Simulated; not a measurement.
## The complex V_C-V_C in C (Fd-3m) at charge +2

Aim: the structure, spin and electronic states of V_C-V_C in C (Fd-3m) with charge +2. The model is a cell of 128 host atoms with 2 C taken out.

Main program and level: unnamed code; plane-wave PAW DFT, PBEsol; relaxation and single points of a defect supercell at fixed charge in a uniform background.

## 1. Set-up

The cell holds 126 atoms: 126 C. Cell: a = 10.052 Å, b = 10.052 Å, c = 10.052 Å, α = 60.0°, β = 60.0°, γ = 60.0°. It derives from C (space group Fd-3m). Nearest the centre at fractional (0.406, 0.531, 0.531): C54 at 1.94 Å, C53 at 1.94 Å, C84 at 1.94 Å, C83 at 1.94 Å, C77 at 1.94 Å, C60 at 1.94 Å, C76 at 2.63 Å, C55 at 2.63 Å. The cell carries charge +2.

Screening for the image-charge correction: ε∞ = 5.87, ε0 = 5.87, from a response run on this crystal (DFPT, PBEsol) at that run's own cell.

The cell's shortest repeat is 10.1 Å.

Spin is on, and the cell's moment is fixed at 2 μB.

## 2. Relaxing the atoms, PBEsol

Random displacements of about 0.05 Å break the site symmetry at the start, so that the relaxation can reach a distorted minimum if there is one. Forces are taken at one point at (¼, ¼, ¼). The cell holds 2 electrons fewer than the neutral one, with a uniform background that keeps it neutral on the whole. The moment is locked at 2 μB to get this spin state; other moments, where tried, are runs of their own.

qp2_M2.relax/input.yaml reads:

```yaml
crystal:
  lattice:
    - [0.0, 7.10752372, 7.10752372]
    - [7.10752372, 0.0, 7.10752372]
    - [7.10752372, 7.10752372, 0.0]
  atoms:
    - { symbol: C, position: [0.0, 0.0, 0.0] }
    - { symbol: C, position: [0.0625, 0.0625, 0.0625] }
[... 19 atom lines left out ...]
    - { symbol: C, position: [0.0625, 0.5625, 0.5625] }
    - { symbol: C, position: [0.0, 0.5, 0.75] }
    - { symbol: C, position: [0.0625, 0.5625, 0.8125] }
[... 4 atom lines left out ...]
    - { symbol: C, position: [0.0, 0.75, 0.5] }
    - { symbol: C, position: [0.0625, 0.8125, 0.5625] }
    - { symbol: C, position: [0.0, 0.75, 0.75] }
[... 3 atom lines left out ...]
    - { symbol: C, position: [0.25, 0.0, 0.25] }
[... 1 atom line left out ...]
    - { symbol: C, position: [0.25, 0.0, 0.5] }
[... 3 atom lines left out ...]
    - { symbol: C, position: [0.25, 0.25, 0.0] }
[... 3 atom lines left out ...]
    - { symbol: C, position: [0.25, 0.25, 0.5] }
    - { symbol: C, position: [0.3125, 0.3125, 0.5625] }
    - { symbol: C, position: [0.25, 0.25, 0.75] }
    - { symbol: C, position: [0.3125, 0.3125, 0.8125] }
    - { symbol: C, position: [0.25, 0.5, 0.0] }
[... 2 atom lines left out ...]
    - { symbol: C, position: [0.3125, 0.5625, 0.3125] }
    - { symbol: C, position: [0.25, 0.5, 0.5] }
    - { symbol: C, position: [0.25, 0.5, 0.75] }
    - { symbol: C, position: [0.3125, 0.5625, 0.8125] }
[... 2 atom lines left out ...]
    - { symbol: C, position: [0.25, 0.75, 0.25] }
    - { symbol: C, position: [0.3125, 0.8125, 0.3125] }
    - { symbol: C, position: [0.25, 0.75, 0.5] }
    - { symbol: C, position: [0.3125, 0.8125, 0.5625] }
    - { symbol: C, position: [0.25, 0.75, 0.75] }
[... 8 atom lines left out ...]
    - { symbol: C, position: [0.5625, 0.0625, 0.8125] }
[... 3 atom lines left out ...]
    - { symbol: C, position: [0.5625, 0.3125, 0.3125] }
    - { symbol: C, position: [0.5, 0.25, 0.5] }
    - { symbol: C, position: [0.5625, 0.3125, 0.5625] }
    - { symbol: C, position: [0.5, 0.25, 0.75] }
    - { symbol: C, position: [0.5625, 0.3125, 0.8125] }
[... 2 atom lines left out ...]
    - { symbol: C, position: [0.5, 0.5, 0.25] }
    - { symbol: C, position: [0.5625, 0.5625, 0.3125] }
    - { symbol: C, position: [0.5625, 0.5625, 0.5625] }
    - { symbol: C, position: [0.5, 0.5, 0.75] }
    - { symbol: C, position: [0.5625, 0.5625, 0.8125] }
[... 2 atom lines left out ...]
    - { symbol: C, position: [0.5, 0.75, 0.25] }
    - { symbol: C, position: [0.5625, 0.8125, 0.3125] }
    - { symbol: C, position: [0.5, 0.75, 0.5] }
    - { symbol: C, position: [0.5625, 0.8125, 0.5625] }
[... 12 atom lines left out ...]
    - { symbol: C, position: [0.75, 0.25, 0.25] }
    - { symbol: C, position: [0.8125, 0.3125, 0.3125] }
    - { symbol: C, position: [0.75, 0.25, 0.5] }
    - { symbol: C, position: [0.8125, 0.3125, 0.5625] }
[... 4 atom lines left out ...]
    - { symbol: C, position: [0.75, 0.5, 0.25] }
    - { symbol: C, position: [0.8125, 0.5625, 0.3125] }
    - { symbol: C, position: [0.75, 0.5, 0.5] }
[... 10 atom lines left out ...]
    - { symbol: C, position: [0.8125, 0.8125, 0.8125] }
  host:
    repeats: [4, 4, 4]
    atoms:
      - { symbol: C, position: [0.0, 0.0, 0.0] }
      - { symbol: C, position: [0.25, 0.25, 0.25] }
total_charge: 2
basis:
  ecutwfc: 420
  xc_grid: 2
hamiltonian:
  xc: pbesol
  pseudopotentials: { kind: paw, paw: { folder: soft_1 }, xc_functional: pbe }
kpoints:
  mp_grid: { grid: [1, 1, 1], shift: [0.25, 0.25, 0.25] }
magnetization:
  spin_polarized: true
  initial_magnetization: 2
  spin_locking: { lock_magnetization: hard }
scf:
  occupations: { method: fixed }
  max_iter: 100
output:
  forces: true
  charged_corrections:
    epsilon: 5.87
    static_epsilon: 5.87
    defect_position: [0.40625, 0.53125, 0.53125]
relax:
  f_tol: 0.02
  max_steps: 80
  random_displacement: { amplitude: 0.05, seed: 6584 }
checkpoint:
  write: "../qp2_M2.relax.run"
  compress: false
  write_wavefunctions: true
  write_every: 100000
```

Launch:

```console
dft run input.yaml --threads 4 --pin off --max-ram 15073MiB --backend cpu --events-out ev --progress --plain --runs-dir out
```

Numbers of over 12 decimals in the logs are rounded to 6 here.

Output:

```text
[... repeated set-up lines and file paths are left out, and long positions are rounded to six places ...]
Engine: dft, aarch64-unknown-linux-gnu
Pseudopotentials: kind: paw
Pseudopotential: C, paw, valence charge 4, recommended cutoff 420 eV (normal), soft_1/C.paw
Functional definition: PBEsol
  exchange = pbesol_x
  correlation = pbesol_c
Crystal: 126 atoms, lattice volume = 718.100 Å³
Basis set: ecut = 420 eV, 14163 PW (Γ), exchange–correlation on 144×144×144 points (8 copies of the dense FFT grid, shifted against one another)
Bands: 378, of which v1, the nominal top of the filled ones, is band 251 counted from 1 (250 counted from 0)
Symmetry: 1 space group operations
k-points: 1
Non-local potential: C, projectors of the file, l = 0: 2, l = 1: 2, l = 2: 1
PAW form: soft (Blöchl's): semilocal exchange-correlation on the pseudo side does not see the compensation charge
PAW frozen core: C, regenerated for the run's functional, and the local potential with it (the file was generated under x = pbe(κ = 0.804, μ = 0.219515), c = pbe(β = 0.066725))
PAW one-centre angular grid: C, 110 points (default); XC on 64 Gauss nodes
Initial density: superposition of atomic densities (chi_scale 0.1, normalization cell)
Starting moments: Σ|m| = 2 μB on 126 of 126 sites
Initial wavefunctions: pseudopotential atomic-orbital guess
Functional: x = pbesol(κ = 0.804, μ = 0.123457), c = pbesol(β = 0.046)
SCF iter   1: F=—  HF=-31123.831616 eV  |F-HF|=—  |Δ(HF+E_count)|=         —  Δρ=6.95e-2 (↑6.94e-2 ↓6.95e-2)  dr2=9.99e1  dr2_m=1.29e-1  M=2.000 μB ∫|m|=2.001 μB  β_m=0.30  ethr=3.10e-3  ⟨swp⟩=5.0  Hψ=2556  notcnv=0  defer=248
preconditioner: auto → Resta (q_TF=auto, 2.570 Å⁻¹)  ε∞=4.3  [insulator: Δε(μ)=0.135 eV  Ē_g=16.997 eV  n_scr=180 (ndim 8)  ℏωp=31.0 eV  f_vac=0.000  ε∞_Penn≈4.3]
spin=Collinear: Resta preconditioning applied to the charge; magnetization (m = ρ↑ − ρ↓) channel mixes plain (no charge-response kernel on spin).
SCF iter   2: F=—  HF=-31105.740434 eV  |F-HF|=—  |Δ(HF+E_count)|=    1.81e1  Δρ=5.02e-2 (↑5.02e-2 ↓5.01e-2)  dr2=5.18e1  dr2_m=7.28e-2  M=2.000 μB ∫|m|=2.022 μB  β_m=0.65  ethr=3.10e-3  ⟨swp⟩=3.0  Hψ=1280  notcnv=0  defer=248
SCF iter   3: F=—  HF=-31085.970376 eV  |F-HF|=—  |Δ(HF+E_count)|=    1.98e1  Δρ=5.49e-3 (↑5.49e-3 ↓4.38e-3)  dr2=5.77e-1  dr2_m=1.25e-2  M=2.000 μB ∫|m|=2.187 μB  β_m=0.66  ethr=3.10e-3  ⟨swp⟩=3.0  Hψ=1155  notcnv=0  defer=247
SCF iter   4: F=—  HF=-31086.040322 eV  |F-HF|=—  |Δ(HF+E_count)|=   6.99e-2  Δρ=3.66e-3 (↑3.66e-3 ↓2.23e-3)  dr2=2.82e-1  dr2_m=9.38e-3  M=2.000 μB ∫|m|=2.221 μB  β_m=0.64  ethr=1.15e-4  ⟨swp⟩=3.5  Hψ=1123  notcnv=0  defer=250
SCF iter   5: F=—  HF=-31086.047492 eV  |F-HF|=—  |Δ(HF+E_count)|=   7.17e-3  Δρ=1.24e-3 (↑1.24e-3 ↓1.08e-3)  dr2=2.84e-2  dr2_m=8.72e-4  M=2.000 μB ∫|m|=2.241 μB  β_m=0.68  ethr=5.62e-5  ⟨swp⟩=3.0  Hψ=732  notcnv=0  defer=250
SCF iter   6: F=—  HF=-31086.056650 eV  |F-HF|=—  |Δ(HF+E_count)|=   9.16e-3  Δρ=4.36e-4 (↑4.36e-4 ↓3.41e-4)  dr2=3.03e-3  dr2_m=1.45e-4  M=2.000 μB ∫|m|=2.259 μB  β_m=0.64  ethr=5.66e-6  ⟨swp⟩=3.0  Hψ=744  notcnv=0  defer=250
SCF iter   7: F=—  HF=-31086.057071 eV  |F-HF|=—  |Δ(HF+E_count)|=   4.22e-4  Δρ=1.36e-4 (↑1.36e-4 ↓1.18e-4)  dr2=2.11e-4  dr2_m=4.45e-5  M=2.000 μB ∫|m|=2.270 μB  β_m=0.70  ethr=6.04e-7  ⟨swp⟩=2.5  Hψ=1209  notcnv=0  defer=250
SCF iter   8: F=—  HF=-31086.057234 eV  |F-HF|=—  |Δ(HF+E_count)|=   1.62e-4  Δρ=6.39e-5 (↑6.00e-5 ↓6.39e-5)  dr2=4.29e-5  dr2_m=1.54e-5  M=2.000 μB ∫|m|=2.276 μB  β_m=0.75  ethr=4.21e-8  ⟨swp⟩=2.0  Hψ=960  notcnv=0  defer=250
SCF iter   9: F=—  HF=-31086.057260 eV  |F-HF|=—  |Δ(HF+E_count)|=   2.62e-5  Δρ=3.54e-5 (↑3.54e-5 ↓2.51e-5)  dr2=1.15e-5  dr2_m=4.32e-6  M=2.000 μB ∫|m|=2.280 μB  β_m=0.75  ethr=1.99e-9  ⟨swp⟩=4.0  Hψ=1810  notcnv=0
SCF iter  10: F=—  HF=-31086.057264 eV  |F-HF|=—  |Δ(HF+E_count)|=   4.50e-6  Δρ=1.33e-5 (↑1.33e-5 ↓1.26e-5)  dr2=6.54e-7  dr2_m=1.02e-6  M=2.000 μB ∫|m|=2.282 μB  β_m=0.88  ethr=1.99e-9  ⟨swp⟩=3.0  Hψ=1662  notcnv=0
SCF iter  11: F=—  HF=-31086.057266 eV  |F-HF|=—  |Δ(HF+E_count)|=   1.73e-6  Δρ=5.53e-6 (↑4.64e-6 ↓5.53e-6)  dr2=4.31e-7  dr2_m=1.03e-7  M=2.000 μB ∫|m|=2.284 μB  β_m=0.84  ethr=1.30e-10  ⟨swp⟩=3.0  Hψ=1414  notcnv=0
SCF iter  12: F=-31086.057266 eV  HF=-31086.057266 eV  |F-HF|=4.66e-8  |Δ(HF+E_count)|=   1.16e-7  Δρ=2.17e-6 (↑2.17e-6 ↓1.46e-6)  dr2=7.51e-8  dr2_m=9.34e-9  M=2.000 μB ∫|m|=2.284 μB  ethr=8.59e-11  ⟨swp⟩=2.5  Hψ=1263  notcnv=0
SCF 1 converged in 12 iterations: F = -31086.057266 eV  dr2 = 7.51e-8
  greatest PAW one-centre occupation: 0.662 electrons in one spin orbital (limit 2), on the C atom at site 52 (counted from 0), in its partial waves of l = 0
relax step   1: F+E_penalty+E_count = -31086.05726603 eV  Δ(F+E_penalty+E_count) = +0.000e0 eV  max|allowed force component| = 3.918e0 eV/Å  Δτ_max = 0.0000 Å  (12 SCF iters, dr2 threshold 1.00e-5 eV, accepted)
[... the SCF cycles and remarks between the steps are left out from here to the last step ...]
relax step   2: F+E_penalty+E_count = -31092.86983663 eV  Δ(F+E_penalty+E_count) = -6.813e0 eV  max|allowed force component| = 1.830e0 eV/Å  Δτ_max = 0.0957 Å  (9 SCF iters, dr2 threshold 1.00e-4 eV, accepted)
relax step   3: F+E_penalty+E_count = -31094.58784289 eV  Δ(F+E_penalty+E_count) = -1.718e0 eV  max|allowed force component| = 3.180e-1 eV/Å  Δτ_max = 0.0654 Å  (9 SCF iters, dr2 threshold 1.00e-4 eV, accepted)
relax step   4: F+E_penalty+E_count = -31094.57578840 eV  Δ(F+E_penalty+E_count) = +1.205e-2 eV  max|allowed force component| = 3.306e-1 eV/Å  Δτ_max = 0.0497 Å  (11 SCF iters, dr2 threshold 6.32e-6 eV, rejected (line search))
relax step   5: F+E_penalty+E_count = -31094.61022310 eV  Δ(F+E_penalty+E_count) = -2.238e-2 eV  max|allowed force component| = 1.531e-1 eV/Å  Δτ_max = 0.0223 Å  (12 SCF iters, accepted)
relax step   6: F+E_penalty+E_count = -31094.61592127 eV  Δ(F+E_penalty+E_count) = -5.698e-3 eV  max|allowed force component| = 2.015e-2 eV/Å  Δτ_max = 0.0049 Å  (9 SCF iters, dr2 threshold 1.47e-6 eV, accepted)
SCF iter   1: F=—  HF=-31094.616788 eV  |F-HF|=—  |Δ(HF+E_count)|=         —  Δρ=7.67e-5 (↑7.66e-5 ↓7.67e-5)  dr2=9.34e-5  dr2_m=3.72e-6  M=2.000 μB ∫|m|=2.087 μB  β_m=0.30  ethr=2.69e-7  ⟨swp⟩=4.0  Hψ=1422  notcnv=0  defer=250
SCF iter   2: F=—  HF=-31094.616079 eV  |F-HF|=—  |Δ(HF+E_count)|=   7.10e-4  Δρ=5.49e-5 (↑5.49e-5 ↓5.42e-5)  dr2=4.01e-5  dr2_m=2.84e-6  M=2.000 μB ∫|m|=2.087 μB  β_m=0.61  ethr=1.86e-8  ⟨swp⟩=1.5  Hψ=773  notcnv=0  defer=240
SCF iter   3: F=—  HF=-31094.616072 eV  |F-HF|=—  |Δ(HF+E_count)|=   7.10e-6  Δρ=1.85e-5 (↑1.85e-5 ↓1.28e-5)  dr2=2.35e-6  dr2_m=1.17e-6  M=2.000 μB ∫|m|=2.087 μB  β_m=0.69  ethr=7.98e-9  ⟨swp⟩=2.0  Hψ=881  notcnv=0  defer=240
SCF iter   4: F=—  HF=-31094.616073 eV  |F-HF|=—  |Δ(HF+E_count)|=   1.41e-6  Δρ=1.36e-5 (↑1.36e-5 ↓1.00e-5)  dr2=1.71e-6  dr2_m=7.30e-7  M=2.000 μB ∫|m|=2.087 μB  β_m=0.76  ethr=4.69e-10  ⟨swp⟩=3.0  Hψ=992  notcnv=0  defer=240
SCF iter   5: F=—  HF=-31094.616074 eV  |F-HF|=—  |Δ(HF+E_count)|=   9.70e-7  Δρ=9.58e-6 (↑9.58e-6 ↓6.90e-6)  dr2=4.69e-7  dr2_m=3.93e-7  M=2.000 μB ∫|m|=2.087 μB  β_m=0.88  ethr=3.41e-10  ⟨swp⟩=2.5  Hψ=952  notcnv=0  defer=240
SCF iter   6: F=—  HF=-31094.616075 eV  |F-HF|=—  |Δ(HF+E_count)|=   1.00e-6  Δρ=6.47e-6 (↑6.47e-6 ↓4.30e-6)  dr2=5.93e-7  dr2_m=1.20e-7  M=2.000 μB ∫|m|=2.087 μB  β_m=0.79  ethr=9.33e-11  ⟨swp⟩=3.0  Hψ=1063  notcnv=0  defer=240
iter 7 did not close the SCF: its close was put off for a magnetic moment that had not settled (scf_convergence_deferred on its scf_iter line)
SCF iter   7: F=-31094.616075 eV  HF=-31094.616075 eV  |F-HF|=3.54e-8  |Δ(HF+E_count)|=   2.76e-7  Δρ=1.82e-6 (↑1.59e-6 ↓1.82e-6)  dr2=5.71e-8  dr2_m=9.75e-9  M=2.000 μB ∫|m|=2.087 μB  β_m=0.75  ethr=1.99e-11  ⟨swp⟩=2.0  Hψ=2254  notcnv=0
iter 8 did not close the SCF: its close was put off for a magnetic moment that had not settled (scf_convergence_deferred on its scf_iter line)
SCF iter   8: F=-31094.616076 eV  HF=-31094.616076 eV  |F-HF|=3.59e-9  |Δ(HF+E_count)|=   2.44e-8  Δρ=9.16e-7 (↑9.16e-7 ↓3.98e-7)  dr2=7.91e-9  dr2_m=2.09e-9  M=2.000 μB ∫|m|=2.087 μB  β_m=0.79  ethr=1.14e-11  ⟨swp⟩=1.0  Hψ=1774  notcnv=0
SCF iter   9: F=-31094.616076 eV  HF=-31094.616076 eV  |F-HF|=4.26e-9  |Δ(HF+E_count)|=   5.32e-9  Δρ=4.61e-7 (↑4.61e-7 ↓2.68e-7)  dr2=5.39e-9  dr2_m=1.52e-10  M=2.000 μB ∫|m|=2.087 μB  ethr=1.58e-12  ⟨swp⟩=1.0  Hψ=1827  notcnv=0
SCF 7 converged in 9 iterations: F = -31094.616076 eV  dr2 = 5.39e-9
relax step   7: F+E_penalty+E_count = -31094.61607551 eV  Δ(F+E_penalty+E_count) = -1.542e-4 eV  max|allowed force component| = 6.584e-3 eV/Å  Δτ_max = 0.0013 Å  (9 SCF iters, accepted)
NSCF: frozen V_eff on 1 k-points
the band table was solved once a step of the walk had ended and its energy, with any forces and stress, was formed, with the checks that follow a solve (3709 applications of the Hamiltonian). They found nothing against the state; [...]
SCF converged after 9 iterations
Stability checked in part: among states of this total moment the steps that led to this state did not find it unstable. No probe was made; neither looks for a lower state of another moment (fixed_total_moment; see scf.lower_state_search)
Magnetization: 2.0000 μB (252.0000 up, 250.0000 down)
Absolute magnetization: 2.0905 μB (∫|ρ↑−ρ↓|, with the PAW one-centre terms)
Spin contamination: 0.0128 ħ² per cell (⟨S²⟩ above its minimum at these occupations)
Per-site moments (μB) at R_I (Å): [(0.00672892, 0.633619), (0.0057, 0.633619), (0.00613652, 0.633840), [... 123 left out ...]
Free energy (F): -31094.616076 eV
Harris-Foulkes:  -31094.616076 eV  (|F-HF|=4.26e-9)
Internal energy: -31094.616076 eV  (E = F + TS)
E sigma→0 (E₀):  -31094.616076 eV
Fermi energy:    13.433669 (↑ 13.854338, ↓ 12.666948) eV
--- Per-component energies (eV) ---
  E_band       = 2084.989254
  E_kinetic    = 11264.498806
  E_local      = -7496.563475  (includes V_loc(G=0)·N_el)
  E_nonlocal   = 2891.921144
  E_hartree    = 1883.865189
  E_xc         = -5945.259509
  E_vxc        = -7363.230974  (∫ρ·V_xc dr)
  E_paw        = -12101.846022  (= ΣΔE_a)
  E_vpaw       = -979.369209  (= ΣTr[D̂ρ^β])
  E_aug_tail   = 0.002535  (compensation charges beyond the density's cutoff)
  E_ewald      = -21593.893405
  E_core_change = 2.658661  (= ΣΔE_core)
  E_smearing   = -0.000000  (= −TS)
  E_closure    = 0.000000  (closes the sum)
  E_deformation_potential = 42.935032  (in the stress; not in F)
  Σ components = -31094.616076   (vs F -31094.616076, Δ=0.00e0)
--- Forces (eV/Å), atoms counted from 1 ---
  atom   1  C      0.00040447     0.00079346    -0.00011489
  atom   2  C     -0.00024151    -0.00110789    -0.00076384
  [... 50 atoms left out ...]
  atom  53  C      0.00184136    -0.00319593     0.00259680
  atom  54  C     -0.00006400     0.00261844    -0.00205158
  [... 5 atoms left out ...]
  atom  60  C     -0.00248517    -0.00003799    -0.00367128
  [... 16 atoms left out ...]
  atom  77  C      0.00589026    -0.00441201     0.00535262
  atom  78  C     -0.00121357     0.00400023    -0.00408405
  [... 4 atoms left out ...]
  atom  83  C     -0.00103519    -0.00030712    -0.00658363
  atom  84  C     -0.00025818     0.00236737    -0.00120988
  atom  85  C      0.00255108     0.00244452     0.00048417
  [... 3 atoms left out ...]
  atom  89  C      0.00199800    -0.00326704     0.00350699
  [... 1 atom left out ...]
  atom  91  C     -0.00154822    -0.00234122    -0.00121667
  [... 35 atoms left out ...]
  max |Σ_I F_I| component: 2.26e-5 eV/Å
--- Charged-cell corrections in eV (Makov–Payne, q = +2.000 e, ε = 5.870) ---
  F (periodic)     = -31094.616076  (uncorrected; the corrections below are reported, never added to it)
  E_corr1          = +1.582420  (monopole, q²α_M/2εL)
  F Makov-Payne    = -31093.033656  (F + E_corr1; no measured alignment; for a localised charge, not one spread in a band: unchecked)
  no potential alignment in this run, which stands beside a crystal: run the host's input off dft write-host-input, and read the two finished runs by dft place-levels (neither reads a slab, a wire or a sheet, whose cell leaves a vacuum)
--- Band table (eV) ---
  k-point 0 ↑: bands = ["-8.2908", "-7.4360", "-6.9032", "-6.8605", [... 370 left out ...] "24.0271", "24.0661", "24.0776", "24.1125"]
  k-point 0 ↓: bands = ["-8.2706", "-7.4162", "-6.8865", "-6.8425", [... 370 left out ...] "24.0568", "24.0963", "24.1091", "24.1339"]
--- Relaxed structure (7 steps of the walk, 6 accepted, 0 SCFs on fresh bases) ---
  F+E_penalty+E_count = -31094.61607551 eV   max|allowed force component| = 6.584e-3 eV/Å
  atoms:
    - { symbol: C, position: [-0.000111, -0.000118, -1.224301962621325e-5] }
    - { symbol: C, position: [0.061758, 0.062526, 0.062637] }
    [... 50 atoms left out ...]
    - { symbol: C, position: [0.244130, 0.495294, 0.495458] }
    - { symbol: C, position: [0.243035, 0.499932, 0.761114] }
    [... 5 atoms left out ...]
    - { symbol: C, position: [0.243040, 0.761068, 0.500027] }
    [... 16 atoms left out ...]
    - { symbol: C, position: [0.568410, 0.301269, 0.562608] }
    - { symbol: C, position: [0.499603, 0.255787, 0.744865] }
    [... 4 atoms left out ...]
    - { symbol: C, position: [0.568413, 0.562496, 0.301445] }
    - { symbol: C, position: [0.567305, 0.567084, 0.567138] }
    - { symbol: C, position: [0.499440, 0.500103, 0.748054] }
    [... 3 atoms left out ...]
    - { symbol: C, position: [0.499614, 0.744758, 0.255896] }
    [... 1 atom left out ...]
    - { symbol: C, position: [0.499447, 0.747992, 0.500199] }
    [... 35 atoms left out ...]
```

It took 4.1 min on 4 threads of Arm Neoverse V2, shared host; peak memory 3.2 GiB; 16 min of CPU time.

Relaxation path:

```csv
step,energy less that of the first step (eV),largest force component (eV/Å)
1,0.0000,3.9184
2,-6.8126,1.8303
3,-8.5306,0.3180
4,-8.5185,0.3306
5,-8.5530,0.1531
6,-8.5587,0.0202
7,-8.5588,0.0066
```

Relaxation step 4 was tried and not accepted.

The atoms that moved most (Å, from the sites as typed, ahead of the random displacement, the mean shift of all atoms taken out):

| atom | dx | dy | dz | length |
| --- | --- | --- | --- | --- |
| C53 | -0.066 | -0.071 | -0.071 | 0.120 |
| C84 | 0.066 | 0.071 | 0.071 | 0.120 |
| C77 | -0.079 | 0.046 | -0.034 | 0.098 |
| C60 | 0.079 | -0.046 | 0.033 | 0.097 |
| C83 | -0.079 | -0.033 | 0.046 | 0.097 |
| C54 | 0.079 | 0.033 | -0.046 | 0.097 |
| C59 | -0.005 | 0.036 | -0.043 | 0.056 |
| C89 | 0.005 | 0.043 | -0.036 | 0.056 |

The largest force component ends at 0.0066 eV/Å, within the tolerance of 0.02 eV/Å. The energy fell by 8.56 eV, counted from the randomly displaced start.

The atoms nearest to the centre after the run:

```
atom  distance (Å)
 C83         2.028
 C77         2.029
 C60         2.031
 C54         2.032
 C84         2.044
 C53         2.054
 C89         2.574
 C78         2.575
 C59         2.576
 C48         2.577
 C91         2.606
 C85         2.606
 C61         2.609
 C55         2.610
 C82         2.612
 C76         2.613
```

(Part 1 of 2 ends here.)

[Logs are printed without paths, hosts, clocks, repeated set-up lines and the standing remarks that a program may print on its own settings, such as how far it seeks lower states.]

[Hosts, paths, dates, database ids (printed as entryN), source tags and the programs' standing remarks are cut or masked in the printed files.]

[A defect's name tells the site on which it was built; relaxed atoms can leave that site.]

[For some hosts the program warned that the k-mesh of the response run may be too coarse for force constants and the static dielectric constant; such warnings are not shown here.]
